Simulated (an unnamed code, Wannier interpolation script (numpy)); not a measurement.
# MgPd: Hall response under strain, part 2 of 2

Aim: follow the Hall conductivities of MgPd as the cell is strained.

unnamed code; PBE, plane waves, spinors with spin–orbit coupling; Wannier interpolation.

So far. Step 7 (Berry-phase sums): On the meshes from coarse to fine the spin Hall component z:xy at 300 K reads 239, 133 and 410 (hbar/e) S/cm. The last step changes it by about 68 %, so the sum is not converged. Step 8 (SCF on spinors, the unnamed code): The run, held to time reversal, converged; its Fermi energy lies at 15.10 eV on this program's zero.

**9. Overlaps and projections**

Level of this step: PBE plane-wave DFT on spinors with spin-orbit coupling, PAW potentials; Wannier functions (unnamed code).

The Wannier step is made anew for this run.

Trial orbitals: Mg 3s, Mg 3p, Pd 5s, Pd 5p and Pd 4d (26 spinor functions). The windows are counted from the Fermi energy of the run before: outer to 41.2 eV above it, frozen to 3.0 eV.

Contents of input.yaml:

```yaml
crystal:
  lattice:
    - [3.0954921, 0.0, 0.0]
    - [0.0, 3.0954921, 0.0]
    - [0.0, 0.0, 3.0954921]
  atoms:
    - { symbol: Mg, position: [0.0, 0.0, 0.0] }
    - { symbol: Pd, position: [0.5, 0.5, 0.5] }
kpoints:
  mp_grid: { grid: [7, 7, 7] }
scf:
  occupations: { method: fermi_dirac, width: 0.05 }
  n_extra_bands: 16
  max_iter: 120
hamiltonian:
  xc: pbe
magnetization:
  noncollinear: true
  spin_orbit: true
checkpoint:
  read: ck
output:
  wannier:
    kmesh: [5, 5, 5]
    projections:
      - { species: Mg, l: s, shell: 3 }
      - { species: Mg, l: p, shell: 3 }
      - { species: Pd, l: s, shell: 5 }
      - { species: Pd, l: p, shell: 5 }
      - { species: Pd, l: d, shell: 4 }
    seedname: w
    disentanglement:
      window: [6.68, 56.31]
      frozen_window: [6.68, 18.1]
      conv_tol: 1.0e-07
      mix: 1.0
    minimise: true
    conv_tol: 1.0e-05
    max_iter: 1500
    write_tb: true
```

Launch:

```console
$ dft run input.yaml --threads 4 --pin off --max-ram 9216MiB --backend cpu --events-out ev --progress --plain --runs-dir out
```

Numbers of over 12 decimals in the logs are rounded to 6 here.

The log of the run:

```text
[...]
Crystal: 2 atoms, lattice volume = 29.661 Å³
Basis set: ecut = 420 eV, 587 PW (Γ)
Bands: 44, of which v1, the nominal top of the filled ones, is band 28 counted from 1 (27 counted from 0)
Symmetry: 48 space group operations + 48 with time reversal
[...]
k-points: 20 of 343
Projection manifold: j_resolved (fully-relativistic pseudo-atomic orbitals)
[...]
k-point 2: bands = [... 24 lower, 12.1675, 12.1675, 12.7414, 12.7414, 17.0168, 17.0168, 23.7059, 23.7059, ... 12 higher]
  k-point 19: bands = [... 24 lower, 13.2266, 13.2266, 16.6909, 16.6909, 18.3198, 18.3198, 18.5593, 18.5593, ... 12 higher]
Wannier search: line search 1 of at most 1500: gauge-dependent spread (as the search counts it) 13.8954326 Å², largest recent change 7.9e0 Å² and fall left 9.6e-2 Å² against conv_tol 1.0e-5 Å², 0 stops escaped
[key lines of the parts left out:]
SCF converged after 3 iterations
Magnetization: |M| = 0.0000 μB,  M = (+0.0000, +0.0000, +0.0000) μB
Free energy (F): -8900.116703 eV
Fermi energy:    15.097211 eV
```

Wall time 12 s (4 threads of Intel Xeon Platinum 8488C (Sapphire Rapids), shared host); peak memory 0.74 GiB.

Read from the output:

| Quantity | Value |
| --- | --- |
| gauge-invariant spread | 21.03 Å² |
| total spread | 27.07 Å² |
| line searches of the spread | 47 |
| subspace iterations | 60 |
| mean miss of frozen states between mesh points | 0.01496 eV |

The run warns that some states missed the solver's threshold; the test on the path below shows whether that reached the model.

**10. Berry-phase sums**

The script again builds its own model from the overlaps and sums it.

Contents of berry.in:

```
seed = w
model = projections
fermi_energy = 15.09716
temperature = 300
threads = 4
electrons = 12
meshes = 30 30 30  70 70 70  100 100 100
reduce_mesh = true
outer_window = 6.68 55.60
frozen_window = 6.68 18.10
subspace_iterations = 15
spread_steps = 150
start = atomic
l_leaves_out = 2 4  # p shells of the metals
broadening = 0.1
bands_file = bands.tsv
path = 0 0 0  0 0.5 0  0.5 0.5 0  0 0 0  0.5 0.5 0.5  0 0.5 0
check_window = 1.5
```

Launch:

```console
$ python berry.py berry.in
```

The log of the run:

```text
Wannier interpolation of Berry-phase quantities

 bands 82, functions 26, k-points 125 (5 5 5), neighbours 6
 states in the outer window: 56 to 64; frozen: 12 to 14
 subspace: Omega_I = 20.7814 A^2 after 15 iterations; least singular value of the projections 4.44e-02; spread descent 47 steps; share on the trial orbitals 0.9821
 total spread 34.1251 A^2
   n      centre (A)                     spread (A^2)
   1    0.0000    0.0000    0.0000     1.4843
   2    0.0000    0.0000    0.0000     1.4843
   3    0.0000    0.0000    0.0000     1.5871
   4    0.0000    0.0000    0.0000     1.5871
   5    0.0000    0.0000    0.0000     1.5871
   6    0.0000    0.0000    0.0000     1.5871
[...]
sums are averaged over 96 operations of the point group (48 with time reversal)
 Fermi level of the model for 12 electrons at 300 K: 14.8541 eV (-243 meV from the typed one)

 bands on the path within 1.5 eV of the Fermi level: miss against the run's own, r.m.s. 48.8 meV, largest 111 meV (256 levels)
 model ready after 11 s

 anomalous Hall conductivity at the Fermi level (S/cm)
   mesh            T = 0: yz          zx          xy    |  T: yz          zx          xy       seconds   points summed
   30   30   30          0.0         0.0         0.0  |         0.0         0.0         0.0       9.6     27000
   70   70   70          0.0         0.0         0.0  |         0.0         0.0         0.0       5.4     15000
  100  100  100          0.0         0.0         0.0  |         0.0         0.0         0.0      13.2     35750
 mesh 30 30 30: spin Hall z:xy x:yz y:zx     191.7     191.7     191.7; orbital     400.6     400.6     400.6; Nernst   0.000   0.000   0.000
 mesh 70 70 70: spin Hall z:xy x:yz y:zx     400.7     400.7     400.7; orbital     610.1     610.1     610.1; Nernst   0.000   0.000   0.000
 mesh 100 100 100: spin Hall z:xy x:yz y:zx     331.7     331.7     331.7; orbital     532.9     532.9     532.9; Nernst   0.000   0.000   0.000
 largest part removed by the averaging on the shifted mesh 30 30 30 (noise of model and mesh): ahc 0, shc 61, ohc 49

 at the Fermi level, T = 300 K: states below 12.000, density of states 0.793 /eV a cell
[...]
plasma energies xx yy zz (eV):    7.662    7.662    7.662
[...]
spin Hall conductivity ((hbar/e) S/cm); rows current, columns field
   x         0.0        0.0        0.0
             0.0        0.0      331.7
             0.0     -331.7        0.0
   y         0.0        0.0     -331.7
             0.0        0.0        0.0
           331.7        0.0        0.0
   z         0.0      331.7        0.0
          -331.7        0.0        0.0
             0.0        0.0        0.0
 orbital (atom-centred) Hall conductivity ((hbar/e) S/cm); rows current, columns field
   x         0.0        0.0        0.0
             0.0        0.0      532.9
             0.0     -532.9        0.0
   y         0.0        0.0     -532.9
             0.0        0.0        0.0
           532.9        0.0        0.0
   z         0.0      532.9        0.0
          -532.9        0.0        0.0
             0.0        0.0        0.0
[...]
done after 39 s
```

The job ended after 39 s (4 threads; peak memory 0.43 GiB).

Counting electrons on the dense mesh moves the Fermi energy by -243 meV from the typed one; the mesh and smearing of the self-consistent run and the miss of the model all enter. All sums of the script use the moved value.

The model follows the run's bands within 1.5 eV of the Fermi energy to 49 meV r.m.s. and 111 meV at worst, inside the 50 and 400 meV that were set as limits.

On the meshes from coarse to fine the spin Hall component z:xy at 300 K reads 192, 401 and 332 (hbar/e) S/cm. The last step changes it by about 21 %, so the sum is not converged.

**11. Trends**

| run | spin Hall conductivity ((hbar/e) S/cm) | miss along the path near the Fermi energy, r.m.s. (eV) | core-minutes |
| --- | --- | --- | --- |
| volume strain -0.030 | 410 | 0.0481 | 3.3 |
| volume strain -0.060 | 332 | 0.0488 | 3.6 |

The runs together, line z:xy. The spin Hall conductivity, z:xy by shift of the Fermi energy, zero at the neutral filling; values in (hbar/e) S/cm:

| shift of the Fermi energy (eV) | volume strain -0.030 | volume strain -0.060 |
| --- | --- | --- |
| -1.50 | 162 | 156 |
| -1.35 | 174 | 165 |
| -1.20 | 162 | 152 |
| -1.05 | 148 | 139 |
| -0.95 | 140 | 130 |
| -0.80 | 128 | 116 |
| -0.65 | 111 | 94.5 |
| -0.50 | 77.2 | 49 |
| -0.35 | -2 | -43.7 |
| -0.20 | -3.2 | -37 |
| -0.05 | 288 | 189 |
| 0.00 | 410 | 332 |
| 0.05 | 366 | 369 |
| 0.20 | 202 | 190 |
| 0.35 | 183 | 172 |
| 0.50 | 176 | 168 |
| 0.65 | 170 | 164 |
| 0.80 | 163 | 160 |
| 0.95 | 155 | 154 |
| 1.05 | 150 | 150 |
| 1.20 | 142 | 144 |
| 1.35 | 133 | 138 |
| 1.50 | 124 | 130 |

The three components z:xy, x:yz and y:zx, in (ħ/e) S/cm:

| run | z:xy | x:yz | y:zx |
| --- | --- | --- | --- |
| volume strain -0.030 | 410 | 410 | 410 |
| volume strain -0.060 | 332 | 332 | 332 |

**12. Outcome**

| Property | Result |
| --- | --- |
| spin Hall conductivity z:xy, volume strain -0.030 | 410 (hbar/e) S/cm, in doubt |
| spin Hall conductivity z:xy, volume strain -0.060 | 332 (hbar/e) S/cm, in doubt |

What this shows: The three components, equal by symmetry, span 332 to 410 (ħ/e) S/cm over the 2 runs whose values stand. Atoms moved with the cell and were not relaxed. In doubt for volume strain -0.030: the spin Hall value (not converged in the mesh). In doubt for volume strain -0.060: the spin Hall value (not converged in the mesh). The key l_leaves_out is set in some of the runs alone, so the orbital Hall values in their logs rest on different operators. Some of the Wannier steps also ran the program's own minimisation, which adds to their cost and isn't used in the sums. Only the intrinsic part is computed; wherever there are carriers, scattering adds side-jump and skew parts of either sign.

[Logs and program files are shortened in this print: banners, set-up blocks, solver, clock and traceback lines can be left out without a mark of their own.]

[Logs are printed without paths, hosts, clocks, repeated set-up lines and the standing remarks that a program may print on its own settings, such as how far it seeks lower states.]

[Hosts, paths, dates, database ids (printed as entryN), source tags and the programs' standing remarks are cut or masked in the printed files.]

[Where a cell is said to come from a database of computed structures, the database is the Materials Project.]

[Lattice constants of own cells that a recipe calls measured were typed without a cited source.]
